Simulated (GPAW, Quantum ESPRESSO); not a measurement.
**B K ELNES/XANES of Be2B (Fm-3m) from DFT**

Aim: the B K edge of Be2B (Fm-3m) by two routes, a Lanczos recursion (XSpectra) and a sum over empty bands (GPAW), to see which features are robust.

Method: core-hole supercells, plane-wave PAW LDA (first program; GPAW 26.7.0 follows as the second), in Quantum ESPRESSO 7.5.

## Step 1: Starting point

It takes space group Fm-3m (No. 225, cubic). Conventional cell: a = 4.670 Å, b = 4.670 Å, c = 4.670 Å, α = 90.00°, β = 90.00°, γ = 90.00°. Nearest to B lie 8 Be at 2.02 Å. Nearest to Be lie 4 B at 2.02 Å. Farther neighbours are not listed.

## Step 2: The field without a hole (Quantum ESPRESSO)

A plain self-consistent run shows whether there is a gap, which decides the set-up of the core-hole run.

Contents of scf.in:

```
&control
   calculation='scf', prefix='x', pseudo_dir='../pp', outdir='tmp', tprnfor=.true.
/
&system
   ibrav=0, nat=3, ntyp=2, nbnd=8
   ecutwfc=57, ecutrho=350
   occupations='smearing', smearing='mv', degauss=0.015
/
&electrons
   conv_thr=3.0e-08, electron_maxstep=120
   mixing_beta=0.5
/
ATOMIC_SPECIES
B3 1.0 B.lda-n-kjpaw.UPF
Be 1.0 Be.lda-n-kjpaw.UPF
CELL_PARAMETERS angstrom
  0.00000000 2.33500000 2.33500000
  2.33500000 0.00000000 2.33500000
  2.33500000 2.33500000 0.00000000
ATOMIC_POSITIONS crystal
B3   0.00000000 0.00000000 0.00000000
Be   0.75000000 0.75000000 0.75000000
Be   0.25000000 0.25000000 0.25000000
K_POINTS automatic
10 10 10 0 0 0
```

Contents of B.lda-n-kjpaw.ld1.in:

```
&input
   title='B', zed=5., rel=1, iswitch=3, dft='PZ',
   config='[He] 2s2 2p1'
/
&inputp
   file_pseudopw='B.lda-n-kjpaw.UPF', author='',
   lpaw=.true.,
   pseudotype=3,
   lloc=-1,
   rcloc=1.2,
   which_augfun='PSQ',
   rmatch_augfun_nc=.true.,
   nlcc=.true.,
   new_core_ps=.true.,
   rcore=0.9,
   tm=.true.,
   lgipaw_reconstruction=.true., use_paw_as_gipaw=.true.
/
4
2S  1  0  2.00  0.00  1.00  1.20  0.0
2S  1  0  0.00  3.00  1.00  1.20  0.0
2P  2  1  1.00  0.00  1.00  1.40  0.0
2P  2  1  0.00  1.50  1.00  1.40  0.0
```

Contents of Be.lda-n-kjpaw.ld1.in:

```
&input
   title='Be', zed=4., rel=1, iswitch=3, dft='PZ',
   config='[He] 2s2 2p0'
/
&inputp
   file_pseudopw='Be.lda-n-kjpaw.UPF', author='',
   lpaw=.true.,
   pseudotype=3,
   lloc=-1,
   rcloc=0.9,
   which_augfun='PSQ',
   rmatch_augfun_nc=.true.,
   nlcc=.true.,
   new_core_ps=.true.,
   rcore=1.2,
   tm=.true.,
   lgipaw_reconstruction=.true., use_paw_as_gipaw=.true.
/
4
2S  1  0  2.00  0.00  1.40  1.80  0.0
2S  2  0  0.00  6.50  1.40  1.80  0.0
2P  2  1  0.00  0.00  1.70  1.80  0.0
2P  2  1  0.00  6.30  1.70  1.80  0.0
```

On the command line:

```bash
$ OMP_NUM_THREADS=1 mpirun --oversubscribe --bind-to none -np 4 pw.x -nk 4 -in scf.in > scf.out
```

The program printed:

```text
     [... banner and references ...]
using ibrav=0 with symmetry is DISCOURAGED, use correct ibrav instead

     G-vector sticks info
     --------------------

     Using Slab Decomposition

     bravais-lattice index     =            0
     lattice parameter (alat)  =       6.2402  a.u.
     unit-cell volume          =     171.8254 (a.u.)^3
     number of atoms/cell      =            3
     number of atomic types    =            2
     number of electrons       =         7.00
     number of Kohn-Sham states=            8
     kinetic-energy cutoff     =      57.0000  Ry
     charge density cutoff     =     350.0000  Ry
     scf convergence threshold =      3.0E-08
     mixing beta               =       0.5000
     number of iterations used =            8  plain     mixing
     Exchange-correlation= SLA  PZ   NOGX NOGC
                           (   1   1   0   0   0   0   0)

     celldm(1)=   6.240232  celldm(2)=   0.000000  celldm(3)=   0.000000
     celldm(4)=   0.000000  celldm(5)=   0.000000  celldm(6)=   0.000000

     crystal axes: (cart. coord. in units of alat)
               a(1) = (   0.000000   0.707107   0.707107 )
               a(2) = (   0.707107   0.000000   0.707107 )
               a(3) = (   0.707107   0.707107   0.000000 )

     reciprocal axes: (cart. coord. in units 2 pi/alat)
               b(1) = ( -0.707107  0.707107  0.707107 )
               b(2) = (  0.707107 -0.707107  0.707107 )
               b(3) = (  0.707107  0.707107 -0.707107 )

     ../pp/B.lda-n-kjpaw.UPF
     Pseudo is Projector augmented-wave + core cor, Zval =  3.0
     Shape of augmentation charge: PSQ
     Using radial grid of 1059 points,  4 beta functions with:
                l(1) =   0
                l(2) =   0
                l(3) =   1
                l(4) =   1
     Q(r) pseudized with 0 coefficients

     PseudoPot. #2 for Be:     Pseudo is Projector augmented-wave + core cor, Zval =  2.0

     atomic species   valence    mass     pseudopotential
     B3                3.00     1.00000     B ( 1.00)
     Be                2.00     1.00000     Be( 1.00)

     48 Sym. Ops., with inversion, found

   Cartesian axes

     site n.     atom                  positions (alat units)
         1        B3     tau(   1) = (   0.0000000   0.0000000   0.0000000  )
         2        Be     tau(   2) = (   1.0606602   1.0606602   1.0606602  )
         3        Be     tau(   3) = (   0.3535534   0.3535534   0.3535534  )

     number of k points=    47  Marzari-Vanderbilt smearing, width (Ry)=  0.0150
                       cart. coord. in units 2pi/alat
        k(    1) = (   0.0000000   0.0000000   0.0000000), wk =   0.0020000
        k(    2) = (   0.0707107   0.0707107  -0.0707107), wk =   0.0160000
        k(    3) = (   0.1414214   0.1414214  -0.1414214), wk =   0.0160000
        k(    4) = (   0.2121320   0.2121320  -0.2121320), wk =   0.0160000
        k(    5) = (   0.2828427   0.2828427  -0.2828427), wk =   0.0160000
[...]
k(   45) = (  -0.1414214  -0.4242641   0.7071068), wk =   0.0480000
        k(   46) = (  -0.0707107  -0.3535534   0.6363961), wk =   0.0480000
        k(   47) = (  -0.7071068   0.2828427   0.0000000), wk =   0.0240000

     Dense  grid:    18907 G-vectors     FFT dimensions: (  40,  40,  40)

     Smooth grid:     9841 G-vectors     FFT dimensions: (  30,  30,  30)

     Initial potential from superposition of free atoms

     starting charge       6.9995, renormalised to       7.0000
     Starting wfcs are   12 randomized atomic wfcs
     Checking if some PAW data can be deallocated...

     per-process dynamical memory:    18.8 Mb

     Self-consistent Calculation

     iteration #  1     ecut=    57.00 Ry     beta= 0.50
     Davidson diagonalization with overlap
     ethr =  1.00E-02,  avg # of iterations =  3.7

     total energy              =     -23.81789477 Ry
[...]
iteration #  9     ecut=    57.00 Ry     beta= 0.50
     Davidson diagonalization with overlap
     ethr =  6.48E-09,  avg # of iterations =  2.0

     total energy              =     -23.85165629 Ry
     estimated scf accuracy    <       0.00000046 Ry

     iteration # 10     ecut=    57.00 Ry     beta= 0.50
     Davidson diagonalization with overlap
     ethr =  6.48E-09,  avg # of iterations =  1.2

     End of self-consistent calculation

          k = 0.0000 0.0000 0.0000 (  1243 PWs)   bands (ev):

    -4.8063   8.7179   8.7179   8.7179  10.3457  10.3457  10.3457  16.2174

          k = 0.0707 0.0707-0.0707 (  1255 PWs)   bands (ev):

    -4.6553   7.1297   8.2241   8.2241  10.9410  10.9410  11.5990  16.1756

          k = 0.1414 0.1414-0.1414 (  1266 PWs)   bands (ev):

    -4.2037   4.9066   7.5268   7.5268  11.6770  11.6771  12.8809  16.1948

          k = 0.2121 0.2121-0.2121 (  1254 PWs)   bands (ev):

    -3.4595   2.7833   7.0096   7.0096  11.7192  11.7193  13.6882  16.3321

          k = 0.2828 0.2828-0.2828 (  1251 PWs)   bands (ev):

    -2.4611   0.9256   6.7100   6.7100  11.3962  11.3962  14.1287  16.4956

          k =-0.3536-0.3536 0.3536 (  1224 PWs)   bands (ev):

[...]
k = 0.1414-0.0000 0.0000 (  1255 PWs)   bands (ev):

[...]
k = 0.2121 0.0707-0.0707 (  1264 PWs)   bands (ev):

[...]
k =-0.2828-0.4243 0.4243 (  1235 PWs)   bands (ev):

[...]
k =-0.2121-0.3536 0.3536 (  1240 PWs)   bands (ev):

[...]
k =-0.1414-0.2828 0.2828 (  1255 PWs)   bands (ev):

[...]
k =-0.0707-0.2121 0.2121 (  1260 PWs)   bands (ev):

[...]
k = 0.0000-0.1414 0.1414 (  1261 PWs)   bands (ev):

[...]
k = 0.2828-0.0000 0.0000 (  1263 PWs)   bands (ev):

[...]
k = 0.0000-0.2828 0.2828 (  1259 PWs)   bands (ev):

[...]
k = 0.4950 0.0707-0.0707 (  1250 PWs)   bands (ev):

[...]
k = 0.5657-0.0000 0.0000 (  1258 PWs)   bands (ev):

[...]
k = 0.0000-0.5657 0.5657 (  1248 PWs)   bands (ev):

[...]
k =-0.7071 0.0000 0.0000 (  1234 PWs)   bands (ev):

[...]
k = 0.2828 0.1414 0.0000 (  1265 PWs)   bands (ev):

[...]
k = 0.3536 0.2121-0.0707 (  1257 PWs)   bands (ev):

[...]
k = 0.4243 0.1414-0.0000 (  1260 PWs)   bands (ev):

[...]
k = 0.0000-0.2828 0.4243 (  1244 PWs)   bands (ev):

[...]
k =-0.0707-0.4950 0.6364 (  1245 PWs)   bands (ev):

[...]
k = 0.0000-0.4243 0.5657 (  1252 PWs)   bands (ev):

[...]
k =-0.7071 0.1414 0.0000 (  1250 PWs)   bands (ev):

[...]
k =-0.1414-0.4243 0.7071 (  1231 PWs)   bands (ev):

    -1.0745   1.8964   2.8893   3.7327  12.7448  13.4731  14.5233  18.7092

          k =-0.0707-0.3536 0.6364 (  1236 PWs)   bands (ev):

    -0.4891   1.4106   2.7565   3.2721  12.9063  14.1555  15.3814  16.2404

          k =-0.7071 0.2828 0.0000 (  1234 PWs)   bands (ev):

    -0.3218   2.0381   2.3343   2.6934  12.6726  13.5659  16.0160  16.3159

     the Fermi energy is     6.0264 ev

!    total energy              =     -23.85165634 Ry
     total all-electron energy =      -107.650820 Ry
     estimated scf accuracy    <       0.00000002 Ry
     smearing contrib. (-TS)   =       0.00013045 Ry
     internal energy E=F+TS    =     -23.85178679 Ry

     The total energy is F=E-TS. E is the sum of the following terms:
     one-electron contribution =       6.05040951 Ry
     hartree contribution      =       0.59470592 Ry
     xc contribution           =      -6.11843432 Ry
     ewald contribution        =     -12.00076256 Ry
     one-center paw contrib.   =     -12.37770533 Ry

     convergence has been achieved in  10 iterations

     Forces acting on atoms (cartesian axes, Ry/au):

     atom    1 type  1   force =     0.00000000   -0.00000000   -0.00000000
     atom    2 type  2   force =     0.00000000   -0.00000000   -0.00000000
     atom    3 type  2   force =    -0.00000000    0.00000000    0.00000000

     Total force =     0.000000     Total SCF correction =     0.000000

     XML data file, charge density, pseudopotentials, collected wavefunctions

=------------------------------------------------------------------------------=
   JOB DONE.
=------------------------------------------------------------------------------=
```

Elapsed: 2.8 s, on 4 MPI ranks of Arm Neoverse V2, shared host; peak memory 0.06 GiB.

Absorbing atoms carry a label of their own (element plus a letter or digit), as the spectrum program needs them as separate species.

The mesh shows no gap, so the system is treated as a metal and the core electron is put at the Fermi level (neutral cell).

## Step 3: Spectrum without a core hole, B atom 1 (Quantum ESPRESSO)

Without a hole the spectrum is the empty density of states of the right symmetry on the absorber, weighted by matrix elements. It needs only the small cell and serves as the baseline.

The absorber has 8 Be at 2.02 Å (cubic, site symmetry m-3m).

Contents of xspectra.in:

```
&input_xspectra
   calculation='xanes_dipole', edge='K'
   prefix='x', outdir='tmp', xiabs=1, xe0=6.0264
   xonly_plot=.false., x_save_file='xanes.sav'
   xniter=3000, xcheck_conv=20, xerror=0.005
   xcoordcrys=.false., xepsilon(1)=1, xepsilon(2)=0, xepsilon(3)=0
/
&plot
   xnepoint=413, xemin=-10, xemax=45, terminator=.true., cut_occ_states=.true.
   xgamma=0.4
/
&pseudos
   filecore='../B.wfc'
/
&cut_occ
   cut_desmooth=0.1, cut_stepl=0.05, cut_stepu=0.05, cut_ierror=1e-5
/
11 11 11 0 0 0
```

On the command line:

```bash
$ OMP_NUM_THREADS=1 mpirun --oversubscribe --bind-to none -np 4 xspectra.x -nk 4 -in xspectra.in > xspectra.out
```

The program printed:

```text
     [... banner and references ...]
Reading input_file

     calculation: xanes_dipole

     xepsilon  [cartesian coordinates]:   1.000000   0.000000   0.000000

     xonly_plot: FALSE
        => complete calculation: Lanczos + spectrum plot

     filecore (core-wavefunction file): ../B.wfc

     main plot parameters:
        cut_occ_states: TRUE
        gamma_mode:  constant
        -> using xgamma [eV]:  0.40
        xemin [eV]: -10.00
        xemax [eV]:  45.00
        xnepoint:  413
        xe0 [eV]:   6.026400 (energy zero read in input file)

[...]
Results of STEP 1 successfully written in x_save_file
     x_save_file name:
     ->  xanes.sav
     x_save_file version:  2

     ... End STEP 1 ...

     ... Begin STEP 2 ...

     The spectrum is calculated using the following parameters:
        xe0 [eV]:    6.0264
        the occupied states are elimintate from the spectrum
        xemin [eV]: -10.00
        xemax [eV]:  45.00
        xnepoint:  413
        constant broadening parameter [eV]:    0.400
        Core level energy [eV]:  -188.0
         (from electron binding energy of neutral atoms in X-ray data booklet)

     Cross-section successfully written in xanes.dat

     ... End STEP 2 ...

                                END JOB XSpectra
```

It took 33 s on 4 MPI ranks; peak memory 0.12 GiB; 2.2 min of CPU time.

The B K spectrum, B atom 1, no core hole (energy from the energy zero of the input (xe0, at the border of filled and empty states); intensity scaled to a mean of 1 over the first 20 eV; the points at xe0, where the cut of filled states can leave a spike, are interpolated):

```csv
E (eV),intensity
-2.0,0.05
-1.5,0.07
-1.0,0.11
-0.5,0.22
0.0,0.58
0.5,0.82
1.0,0.75
1.5,0.61
2.0,0.44
2.5,0.28
3.0,0.16
3.5,0.12
4.0,0.14
4.5,0.20
5.0,0.33
5.5,0.49
6.0,0.55
6.5,0.71
7.0,0.67
7.5,0.56
8.0,0.62
8.5,0.79
9.0,0.83
9.5,0.98
10.0,1.02
10.5,1.18
11.0,1.23
11.5,1.34
12.0,1.38
12.5,1.50
13.0,1.49
13.5,1.96
14.0,2.21
14.5,2.05
15.0,2.27
15.5,2.56
16.0,1.77
16.5,1.19
17.0,1.31
17.5,1.27
18.0,0.81
18.5,0.54
19.0,0.73
19.5,1.22
20.0,1.19
20.5,0.59
21.0,0.40
21.5,0.34
22.0,0.38
22.5,0.46
23.0,0.52
23.5,0.62
24.0,0.82
24.5,0.88
25.0,0.93
25.5,0.89
26.0,0.93
26.5,0.77
27.0,0.66
27.5,0.58
28.0,0.51
28.5,0.47
29.0,0.40
29.5,0.38
30.0,0.36
30.5,0.41
31.0,0.43
31.5,0.49
32.0,0.65
```

Main maxima below 24 eV (height): 0.7 eV (0.84), 10.8 eV (1.28), 12.6 eV (1.51), 13.9 eV (2.24), 15.4 eV (2.62), 17.2 eV (1.37) and 19.8 eV (1.36). A K edge sees empty p states on the absorber.

## Step 4: Another broadening

The final state's lifetime shortens with energy, so measured features broaden above the edge; the saved Lanczos coefficients are redrawn with a width that grows.

Contents of xspectra_plot.in:

```
&input_xspectra
   calculation='xanes_dipole', edge='K'
   prefix='x', outdir='tmp', xiabs=1, xe0=6.0264
   xonly_plot=.true., x_save_file='xanes.sav'
   xniter=3000, xcheck_conv=20, xerror=0.005
   xcoordcrys=.false., xepsilon(1)=1, xepsilon(2)=0, xepsilon(3)=0
/
&plot
   xnepoint=413, xemin=-10, xemax=45, terminator=.true., cut_occ_states=.true.
   gamma_mode='variable', gamma_energy(1)=4, gamma_energy(2)=25, gamma_value(1)=0.3, gamma_value(2)=2.5
/
&pseudos
   filecore='../B.wfc'
/
&cut_occ
   cut_desmooth=0.1, cut_stepl=0.05, cut_stepu=0.05, cut_ierror=1e-5
/
11 11 11 0 0 0
```

On the command line:

```bash
$ OMP_NUM_THREADS=1 xspectra.x -in xspectra_plot.in > xspectra_plot.out
```

The program printed:

```text
     [... banner and references ...]
Reading input_file
     -------------------------------------------------------------------------

     calculation: xanes_dipole

     xonly_plot: TRUE
        => only the spectrum plot

     main plot parameters:
        cut_occ_states: TRUE
        gamma_mode:  variable
        -> first, constant up to point ( 4.00, 0.30) [eV]
        -> then, linear up to point (25.00, 2.50) [eV]
        -> finally, constant up to xemax
        xemin [eV]: -10.00
        xemax [eV]:  45.00
        xnepoint:  413
[...]
xemin [eV]: -10.00
        xemax [eV]:  45.00
        xnepoint:  413
        energy-dependent broadening parameter:
         -> first, constant up to point ( 4.00, 0.30) [eV]
         -> then, linear up to point (25.00, 2.50) [eV]
         -> finally, constant up to xemax
        Core level energy [eV]:  -188.0
         (from electron binding energy of neutral atoms in X-ray data booklet)

     Cross-section successfully written in xanes.dat

     -------------------------------------------------------------------------
                                END JOB XSpectra
     -------------------------------------------------------------------------
[key lines of the parts left out:]
Fermi level [eV]:   6.3045
```

Wall time 9.4 s (1 MPI rank); peak memory 0.13 GiB.

With a Lorentzian half width 0.3 eV up to 4 eV, rising linearly to 2.5 eV at 25 eV, the maxima are 0.7 eV (0.99), 6.7 eV (0.74) and 14.6 eV (1.86).

## Step 5: Supercell without a hole, the energy reference (Quantum ESPRESSO)

The photon energy needs a difference of total energies, so the cell and mesh of the coming hole run are first run without a hole.

Contents of scf.in:

```
&control
   calculation='scf', prefix='x', pseudo_dir='../pp', outdir='tmp', tprnfor=.true.
/
&system
   ibrav=0, nat=18, ntyp=2, nbnd=26
   ecutwfc=57, ecutrho=350
   occupations='smearing', smearing='mv', degauss=0.015
/
&electrons
   conv_thr=1.8e-07, electron_maxstep=120
   mixing_beta=0.5
/
ATOMIC_SPECIES
B 1.0 B.lda-n-kjpaw.UPF
Be 1.0 Be.lda-n-kjpaw.UPF
CELL_PARAMETERS angstrom
  2.33500000 4.67000000 2.33500000
  4.67000000 -2.33500000 -2.33500000
  -2.33500000 4.67000000 -2.33500000
ATOMIC_POSITIONS crystal
B    0.00000000 0.00000000 0.00000000
B    0.50000000 0.33333333 0.16666667
B    0.00000000 0.66666667 0.33333333
B    0.00000000 0.33333333 0.66666667
B    0.50000000 0.66666667 0.83333333
B    0.50000000 0.00000000 0.50000000
Be   0.12500000 0.00000000 0.62500000
Be   0.62500000 0.33333333 0.79166667
Be   0.12500000 0.66666667 0.95833333
Be   0.12500000 0.33333333 0.29166667
Be   0.62500000 0.66666667 0.45833333
Be   0.62500000 0.00000000 0.12500000
Be   0.37500000 0.00000000 0.87500000
Be   0.87500000 0.33333333 0.04166667
Be   0.37500000 0.66666667 0.20833333
Be   0.37500000 0.33333333 0.54166667
Be   0.87500000 0.66666667 0.70833333
Be   0.87500000 0.00000000 0.37500000
K_POINTS automatic
5 5 5 0 0 0
```

On the command line:

```bash
$ OMP_NUM_THREADS=1 mpirun --oversubscribe --bind-to none -np 4 pw.x -nk 4 -in scf.in > scf.out
```

The program printed:

```text
     [... banner and references ...]
[banner, memory and clock lines left out]
Found identity + (  0.5000  0.3333  0.1667) symmetry
     This is a supercell, fractional translations are disabled
     using ibrav=0 with symmetry is DISCOURAGED, use correct ibrav instead

     G-vector sticks info

     bravais-lattice index     =            0
     lattice parameter (alat)  =      10.8084  a.u.
     unit-cell volume          =    1030.9521 (a.u.)^3
[...]
atom    1 type  1   force =     0.00000000    0.00000000    0.00000000
     atom    2 type  1   force =     0.00000032    0.00000000   -0.00000032
     atom    3 type  1   force =    -0.00000015   -0.00000000    0.00000015
[...]
atom   17 type  2   force =     0.00004930   -0.00100656    0.00004787
     atom   18 type  2   force =     0.00004954   -0.00100738    0.00004954

     Total force =     0.003495     Total SCF correction =     0.000011

     XML data file, charge density, pseudopotentials, collected wavefunctions
[key lines of the parts left out:]
!    total energy              =    -143.11132555 Ry
the Fermi energy is     6.0223 ev
convergence has been achieved in  15 iterations
```

Run time: 79 s. Hardware: 4 MPI ranks; peak memory 0.18 GiB.

Reference energy: -8788.003 eV with the cores included.

(Continued in part 2 of 4.)

[Banner, clock and machine lines of the logs are left out without a mark of their own.]

[Logs are printed without paths, hosts, clocks, repeated set-up lines and the standing remarks that a program may print on its own settings, such as how far it seeks lower states.]

[Hosts, paths, dates, database ids (printed as entryN), source tags and the programs' standing remarks are cut or masked in the printed files.]

[Lists of maxima count a maximum above −3 eV only where it reaches 4 % of the highest in the window and stands out from its surroundings by 2 % of it (1.5 % where it reaches 55 %); shoulders and weaker maxima are passed over, and of the rest the first, up to two pre-edge ones and the few strongest are named.]
